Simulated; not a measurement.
# LiPd (Pm-3m): phonons and vibrational spectra, part 2 of 2

How does LiPd (Pm-3m) vibrate, and is this structure a minimum?

DFT PBEsol, scalar-relativistic, plane waves, PAW; PAW set soft_1.

So far. Step 3 (Tight relaxation): The forces vanish by symmetry and the pressure is -0.004 GPa, within the tolerances set. The cell now holds 12.68 Å³/atom. Step 4 (Modes at Γ): Before it was imposed, the acoustic sum rule was missed by 4.1e-5 eV/Å². Small misses are needed for a sound result but don't prove that mesh and cutoff are converged. The lowest optical mode is real, 393 cm⁻¹. The relaxed cell has a = 2.938 Å (conventional setting).

## Step 5: Phonons on a q mesh

Stability and thermal properties need the whole zone. Linear response on a 4×4×4 q mesh gives force constants as far as a supercell of that size would.

input.yaml reads:

```yaml
crystal:
  lattice:
    - [2.9382761439, 0.0, 0.0]
    - [0.0, 2.9382761439, 0.0]
    - [0.0, 0.0, 2.9382761439]
  atoms:
    - { symbol: Li, position: [0.0, 0.0, 0.0] }
    - { symbol: Pd, position: [0.5, 0.5, 0.5] }
kpoints:
  mp_grid: { grid: [16, 16, 16] }
hamiltonian:
  xc: pbesol
  pseudopotentials: { kind: paw, paw: { folder: soft_1 }, xc_functional: pbe }
scf:
  occupations: { method: methfessel_paxton, width: 0.2 }
output:
  eigenvalues: true
phonons:
  method: dfpt
  qmesh: [4, 4, 4]
  temperatures: { t_max: 1000, t_step: 50 }
  qpath:
    path:
      - [[0.0, 0.0, 0.0], [0.0, 0.5, 0.0], [0.5, 0.5, 0.0], [0.0, 0.0, 0.0], [0.5, 0.5, 0.5], [0.0, 0.5, 0.0]]
      - [[0.5, 0.5, 0.5], [0.5, 0.5, 0.0]]
    npoints: 10
```

Run with:

```bash
$ dft run input.yaml --threads 4 --pin off --max-ram 10240MiB --backend cpu --events-out ev --progress --plain --runs-dir out
```

Numbers of over 12 decimals in the logs are rounded to 6 here.

The log of the run:

```text
[...]
Crystal: 2 atoms, lattice volume = 25.368 Å³
Basis set: ecut = 420 eV, 485 PW (Γ), exchange–correlation on 40×40×40 points (8 copies of the dense FFT grid, shifted against one another)
Bands: 15, of which v1, the nominal top of the filled ones, is band 11 counted from 1 (10 counted from 0)
Symmetry: 48 space group operations
k-points: 165 of 4096
[...]
SCF iter   1: F=—  HF=-7113.814323 eV  |F-HF|=—  |Δ(HF+E_count)|=         —  Δρ=2.31e-1  dr2=1.82e1  ethr=3.10e-3  ⟨swp⟩=5.1  Hψ=10894  notcnv=0
[...]
SCF iter   8: F=-7110.419322 eV  HF=-7110.419322 eV  |F-HF|=1.82e-12  |Δ(HF+E_count)|=  4.10e-10  S|Δr|=    0.00e0  Δρ=2.18e-7  dr2=8.53e-12  ethr=1.00e-12  ⟨swp⟩=5.4  Hψ=11459  notcnv=0
SCF 1 converged in 8 iterations: F = -7110.419322 eV  dr2 = 8.53e-12
[...]
phonons: the bands overlap, so this run is a metal and interpolates without the dipole-dipole term. If the crystal is really an insulator or semiconductor, its LO-TO splitting is missing
NSCF: frozen V_eff on 165 k-points
WARN: eigensolver did not converge in 2 slots of this pass, the one above among them; of largest residual over every band (k=109): 1 band(s) unlocked (lowest unlocked band 14, counted from 0; max residual 8.72e-5 eV among the unlocked bands, 8.72e-5 eV over every band); of lowest unlocked band (k=109): band 14
[...]
DFPT response loops at q = (0, 0, 0) (fractional): preconditioner auto → Kerker (q_TF=auto, 2.644 Å⁻¹) (partly filled bands, converged f_vac=0.000); β = 1.00, the filter's whole step (`scf.mixing.beta` (0.50) is not read by the response loops under this deck's `scf.mixing.preconditioner`; to damp them name `kerker` or `kerker_dos`, under which they read `scf.mixing.beta`, and type it under 1.00, their step now; both keys bind the ground state too); Broyden in place of MSR1
[...]
SCF converged after 8 iterations
[...]
Free energy (F): -7110.419322 eV
[...]
Internal energy: -7110.419889 eV  (E = F + TS)
E sigma→0 (E₀):  -7110.419463 eV
Entropy (-TS):   0.000567 eV (0.284 meV/atom)
Fermi energy:    12.273432 eV
[...]
--- Band table (eV; the first three rows and the last of 165) ---
  k-point 0: bands = [... 7 lower, 8.7728, 11.4901, 11.4901, 11.4901, 21.3814, 21.3814, 21.3814, 27.6152]
  k-point 1: bands = [... 7 lower, 8.8130, 11.4414, 11.4414, 11.4939, 21.0134, 21.5054, 21.5054, 27.5337]
  k-point 2: bands = [... 7 lower, 8.9428, 11.3069, 11.3069, 11.5047, 20.1182, 21.8662, 21.8662, 27.3029]
  k-point 164: bands = [... 7 lower, 8.6069, 12.3395, 12.3395, 19.0246, 19.0246, 19.0246, 21.8809, 21.8809]
--- Phonons (Γ-DFPT): 2 representative perturbations + reference (Σ response iterations 7) ---
  ASR residual: 3.998e-5 → 0.000e0 eV/Å²; symmetrization residual: 1.007e-8 eV/Å²
  ASR residual per site (eV/Å²): 2.44e-5 4.00e-5
  Γ frequencies (cm⁻¹): 0.00 0.00 0.00 393.26 393.26 393.26
--- Phonons (arbitrary-q DFPT): 10 irreducible q on the 4×4×4 mesh ---
  q = [0.0000, 0.0000, 0.0000] (star 1, of the zone-centre solve; hermiticity 5.44e-9, symmetrization 3.92e-12): -0.00 0.00 0.00 393.26 393.26 393.26
  q = [0.0000, 0.0000, 0.2500] (star 6, 4 solved perturbations in 4032 linear systems a pass and spin channel, the states on 1296 of 4096 k-point pairs; hermiticity 6.17e-8, symmetrization 4.09e-13): 68.37 68.37 92.57 385.11 385.11 428.80
[...]
q = [0.0000, 0.2500, -0.5000] (star 12, 6 solved perturbations on 1296 of 4096 k-point pairs; hermiticity 7.41e-8, symmetrization 1.49e-8): 97.45 103.45 105.10 373.78 403.79 440.18
[...]
sum rule: each row above includes the acoustic sum rule's correction from the zone centre's row sums; it moved no ω² by more than (0.98 cm⁻¹)²
  mesh force constants: q→R imaginary residual 2.96e-18; ASR residual 3.998e-5 → 0.000e0 eV/Å²; symmetrization residual 7.105e-15 eV/Å²
  interpolated dispersion: 62 rows × 6 modes
  density of states and harmonic sums: on the 24×24×24 q-mesh, interpolated from the force constants of a 4×4×4 supercell (no non-analytic term)
  largest difference from the sums on the solved wave vectors: F 1.35e-2 eV, S 1.76e-5 and C_V 4.02e-6 eV/K
  zero-point energy: 0.093930 eV/cell   skipped modes (ω ≤ 0): 3   left out of the sums: 3.62e-5 of the cell's modes: C_V's classical limit lies that fraction below 3 k_B per atom; for a crystal, a wire or a layer, F and S can be off by more, and a phonons.interpolated_qmesh denser along its periods is the remedy for the sampling
```

Elapsed: 4 min, on 4 threads of Arm Neoverse V2, shared host; peak memory 2 GiB.

Numbers from this step:

```yaml
sum_rule_residual_before_enforcement: 4.00e-5 eV/Å²
lowest_frequency_on_the_path: 0 cm⁻¹
highest_frequency_on_the_path_or_at_a_solved_wavevector: 456.8 cm⁻¹
mean_frequency: 252.5 cm⁻¹
debye_temperature_second_moment: 552 K
logarithmic_mean_frequency: 196.2 cm⁻¹
lowest_mode_on_the_q_mesh_acoustic_modes_at_gamma_apart: 54.46 cm⁻¹
zero_point_energy_per_atom: 46.96 meV
heat_capacity_at_300_k: 21.39 J/(mol atoms K)
vibrational_entropy_at_300_k: 28.40 J/(mol atoms K)
edges_of_the_widest_gap_between_branches_on_path_and_mesh: 140.8, 373.8 cm⁻¹
```

Frequencies (cm⁻¹) solved at each irreducible wavevector; negative means imaginary. Frequencies by wavevector, by row:

```tsv
q in reciprocal lattice units	star	mode 1	mode 2	mode 3	mode 4	mode 5	mode 6
0 0 0	1	0	0	0	393.3	393.3	393.3
0 0 0.25	6	68.4	68.4	92.6	385.1	385.1	428.8
0 0 -0.5	3	100.5	100.5	129.4	374.2	374.2	456.8
0 0.25 0.25	12	54.5	86.6	116.4	379.9	413.5	415.6
0 0.25 -0.5	12	97.5	103.5	105.1	373.8	403.8	440.2
0 -0.5 -0.5	3	85.3	85.3	104.6	374.3	430.5	430.5
0.25 0.25 0.25	8	89.1	89.1	110	407.9	407.9	408.5
0.25 0.25 -0.5	12	94.9	104.3	122	396	405.4	433.9
0.25 -0.5 -0.5	6	111.1	111.1	127.5	403.4	427.9	427.9
-0.5 -0.5 -0.5	1	140.8	140.8	140.8	429.4	429.4	429.4
```

Interpolated from a 4×4×4 q mesh. The phonon branches at the labelled points (cm⁻¹):

```tsv
point	branch 1	branch 2	branch 3	branch 4	branch 5	branch 6
Γ	0	0	0	393	393	393
halfway	68	68	93	385	385	429
X	100	100	129	374	374	457
halfway	97	103	105	374	404	440
M	85	85	105	374	430	430
halfway	54	87	116	380	414	416
Γ	0	0	0	393	393	393
halfway	89	89	110	408	408	408
R	141	141	141	429	429	429
halfway	95	104	122	396	405	434
X	100	100	129	374	374	457
jump to R	141	141	141	429	429	429
halfway	111	111	128	403	428	428
M	85	85	105	374	430	430
```

The phonon branches as a text plot (rows in cm⁻¹):

```
    447 |    *******                                 *****
    428 |   *       *********              **********     *******
    409 | **        *      *****     *******      ***       **
    390 |*****    **          *******               ****      *
    371 |     ****************                         ***     **
    352 |
    333 |
    314 |
    295 |
    276 |
    257 |
    238 |
    219 |
    200 |
    181 |
    162 |
    143 |                                    ******       **
    124 |     *****        ***             **    ***** *** ****
    105 |    * ************** *      *******       *******   ****
     86 |   ***     ******   * *    *   *           ***        **
     67 |  **             *** ***      *
     48 | **                 ** *  * **
     29 |**                    *** **
     10 |*                       **
         Γ      X      M          Γ            R        X|R     M
```

Tetrahedra on a 24×24×24 mesh, mean over bins of 5 cm-1. Interpolated from a 4×4×4 q mesh. Table of phonon density of states by wavenumber; read off at these points:

```tsv
wavenumber (cm⁻¹)	phonon density of states (1/cm⁻¹/cell)
2	1.0e-5
18	5.9e-4
32	0.0025
48	0.00612
68	0.0144
82	0.0296
98	0.0542
102	0.0771
112	0.0767
128	0.0146
142	2.1e-4
158	0
178	0
192	0
208	0
222	0
238	0
252	0
268	0
282	0
302	0
318	0
332	0
348	0
362	0
378	0.0533
392	0.0451
412	0.0363
428	0.0746
442	0.0137
458	5.3e-4
```

The partial phonon density of states has structure finer than the step of the table below, so its rows give means over 20 cm⁻¹, whole bins alone (the curve runs from -10 to 480 cm⁻¹). Peaks (cm⁻¹: height): Li 381.5: 0.0472, 427.7: 0.0591; Pd 104.1: 0.0678.

Phonopy on the run's constants, 19x19x19 mesh, Gaussian sigma 3.5 cm-1. Interpolated from a 4×4×4 q mesh. Partial phonon density of states against wavenumber; means over each step; values in 1/cm⁻¹/cell:

```tsv
wavenumber (cm⁻¹)	Li	Pd
0	1.9e-6	4.8e-5
20	5.9e-5	9.4e-4
40	2.4e-4	0.00408
60	5.4e-4	0.0105
80	0.00113	0.0274
100	0.00138	0.0592
120	4.5e-4	0.0398
140	1.6e-5	0.00431
160	0	1.8e-6
180	0	0
200	0	0
220	0	0
240	0	0
260	0	0
280	0	0
300	0	0
320	0	0
340	0	0
360	0.00100	2.4e-6
380	0.0384	5.4e-4
400	0.0373	0.00109
420	0.0451	0.00153
440	0.0225	6.5e-4
460	0.00175	1.2e-5
```

Second derivatives of the energy by pair, one row for each kind of neighbour of each atom listed. Each entry sums the pair over the periodic images of the supercell that the q mesh stands for, and in a polar crystal it holds the long-range dipole part too. Force constants by pair, by row:

```tsv
atom	neighbour	distance (Å)	third of the trace (eV/Å²)	along the pair's line (eV/Å²)
Li1	itself	0	4.147	–
Li1	Pd	2.545	-0.4825	-1.556
Li1	Li	2.938	-0.0546	-0.268
Li1	Li	4.155	0.0044	-0.0292
Li1	Pd	4.873	0.005	0.015
Li1	Li	5.089	-0.0156	-0.0324
Li1	Li	5.877	0.0064	-0.0025
Li1	Pd	6.404	0.0014	0.0045
Li1	Li	6.57	-0.0039	-0.0046
Pd2	itself	0	5.499	–
Pd2	Li	2.545	-0.4825	-1.556
Pd2	Pd	2.938	-0.3317	-0.7284
Pd2	Pd	4.155	0.0139	0.0045
Pd2	Li	4.873	0.005	0.015
Pd2	Pd	5.089	-4.00e-4	-0.0137
Pd2	Pd	5.877	0.0346	-0.0205
Pd2	Li	6.404	0.0014	0.0045
Pd2	Pd	6.57	-0.0026	0.0122
```

Harmonic thermodynamic functions per atom, from the density of states. Interpolated from a 4×4×4 q mesh. Thermodynamic functions, by row:

```tsv
T (K)	F_vib (meV/atom)	S (J/mol-atom/K)	C_V (J/mol-atom/K)
0	46.96	0	0
50	46.44	3.477	6.782
100	42.93	9.901	11.81
200	27.05	20.31	18.33
300	1.63	28.4	21.39
400	-31.23	34.77	22.79
500	-70.04	39.94	23.52
600	-113.7	44.27	23.93
700	-161.6	47.98	24.19
800	-213	51.23	24.36
900	-267.6	54.1	24.48
1000	-325.1	56.69	24.57
```

Harmonic mean-square displacement, third of the trace. Interpolated from a 4×4×4 q mesh. Mean square displacements, by row:

```tsv
T (K)	Li1 U_eq (Å²)	Pd2 U_eq (Å²)
0	0.00662	0.00171
100	0.00774	0.00338
300	0.01303	0.00917
600	0.02336	0.01816
```

Symmetry leaves 10 wavevectors to solve. The lowest mode among them, the acoustic zeros apart, lies at q = (0, 0.25, 0.25) and is real, 54.5 cm⁻¹.

## Step 6: Isotope substitution, element Li, natural mass 6.94 amu

An isotope changes the mass and not the force constants, so no new electronic calculation is needed; the shifts show which modes move this element.

The same force constants with the mass of Li changed from 6.940 to 6.015 u (phonopy, no LO-TO term). Both lists are sorted by frequency; levels can cross, so a row need not hold one and the same mode. Modes under 3 cm⁻¹ are left out. Isotope shifts, by row:

```tsv
q	rank	natural mass (cm⁻¹)	changed mass (cm⁻¹)
0 0 0	4	393.3	420.7
0 0 0	5	393.3	420.7
0 0 0	6	393.3	420.7
0 0 0.25	1	68.37	68.53
0 0 0.25	2	68.37	68.53
0 0 0.25	3	92.57	92.73
0 0 0.25	4	385.1	412.7
0 0 0.25	5	385.1	412.7
0 0 0.25	6	428.8	459.8
0 0 -0.5	1	100.5	100.5
0 0 -0.5	2	100.5	100.5
0 0 -0.5	3	129.4	129.4
0 0 -0.5	4	374.2	402
0 0 -0.5	5	374.2	402
0 0 -0.5	6	456.8	490.6
0 0.25 0.25	1	54.46	54.68
0 0.25 0.25	2	86.62	86.74
0 0.25 0.25	3	116.4	116.4
0 0.25 0.25	4	379.9	407.5
0 0.25 0.25	5	413.5	442.4
0 0.25 0.25	6	415.6	446.4
```

A mode of this element alone would shift by +7.41 %. The highest zone-centre frequency without the field goes from 393.3 to 420.7 cm⁻¹ (+7.0 %). The product of the frequency ratios over all optical modes at Γ is 1.224; the product rule, (m/m′)^(3k/2) (M′/M)^(3/2) with k = 1 such atoms and M the mass of the cell, gives 1.224.

## Step 7: Isotope substitution, element Pd, natural mass 106.42 amu

The same for Pd, from 106.42 to 109.91 u.

The same force constants with the mass of Pd changed from 106.420 to 109.905 u (phonopy, no LO-TO term). Both lists are sorted by frequency; levels can cross, so a row need not hold one and the same mode. Modes under 3 cm⁻¹ are left out. Isotope shifts, by row:

```tsv
q	rank	natural mass (cm⁻¹)	changed mass (cm⁻¹)
0 0 0	4	393.3	392.9
0 0 0	5	393.3	392.9
0 0 0	6	393.3	392.9
0 0 0.25	1	68.37	67.31
0 0 0.25	2	68.37	67.31
0 0 0.25	3	92.57	91.13
0 0 0.25	4	385.1	384.9
0 0 0.25	5	385.1	384.9
0 0 0.25	6	428.8	428.6
0 0 -0.5	1	100.5	98.92
0 0 -0.5	2	100.5	98.92
0 0 -0.5	3	129.4	127.3
0 0 -0.5	4	374.2	374.2
0 0 -0.5	5	374.2	374.2
0 0 -0.5	6	456.8	456.8
0 0.25 0.25	1	54.46	53.64
0 0.25 0.25	2	86.62	85.26
0 0.25 0.25	3	116.4	114.6
0 0.25 0.25	4	379.9	379.8
0 0.25 0.25	5	413.5	413.1
0 0.25 0.25	6	415.6	415.6
```

A mode of this element alone would shift by -1.60 %. The highest zone-centre frequency without the field goes from 393.3 to 392.9 cm⁻¹ (-0.1 %). The product of the frequency ratios over all optical modes at Γ is 0.997; the product rule, (m/m′)^(3k/2) (M′/M)^(3/2) with k = 1 such atoms and M the mass of the cell, gives 0.997.

## Step 8: Results

```json
{
  "space group after relaxation (within 0.01 Å)": "Pm-3m",
  "volume per atom": "12.7 Å³",
  "electronic character": "no gap on this mesh",
  "highest optical mode at the zone centre (no LO-TO term)": "393 cm⁻¹",
  "lowest optical zone-centre mode": "393 cm⁻¹",
  "lowest mode on the q mesh (acoustic modes at Γ apart)": "54.5 cm⁻¹",
  "highest frequency on the path or at a solved wavevector": "457 cm⁻¹",
  "zero-point energy per atom": "47.0 meV",
  "heat capacity at 300 K": "21.4 J/(mol atoms K)",
  "vibrational entropy at 300 K": "28.4 J/(mol atoms K)",
  "Debye temperature (second moment)": "552 K",
  "imaginary modes on the 4×4×4 q mesh": "none"
}
```

What this shows: The structure is a minimum as far as tested: no mode is imaginary at the 10 irreducible wavevectors of the 4×4×4 mesh, and the softest away from the acoustic zeros lies at 54 cm⁻¹. The optical modes at Γ form one degenerate level at 393 cm⁻¹. The highest mode in this list at Γ, 393.3 cm⁻¹, is mostly motion of Li (94 % of the kinetic energy). On the path and the mesh, the widest gap between branches runs from 141 to 374 cm⁻¹. With no gap, or one that is small against the smearing, the frequencies hang on the k mesh and the smearing, most of all near Kohn anomalies. The phonon runs are without spin polarisation, although the cell has an odd electron count. The PAW files were made for PBE and serve the other functionals too. A phonon run warned that its eigensolver left some bands unconverged in a pass. These are harmonic frequencies at zero temperature: anharmonic shifts, linewidths and thermal expansion are left out.

[Logs are printed without paths, hosts, clocks, repeated set-up lines and the standing remarks that a program may print on its own settings, such as how far it seeks lower states.]

[Hosts, paths, dates, database ids (printed as entryN), source tags and the programs' standing remarks are cut or masked in the printed files.]
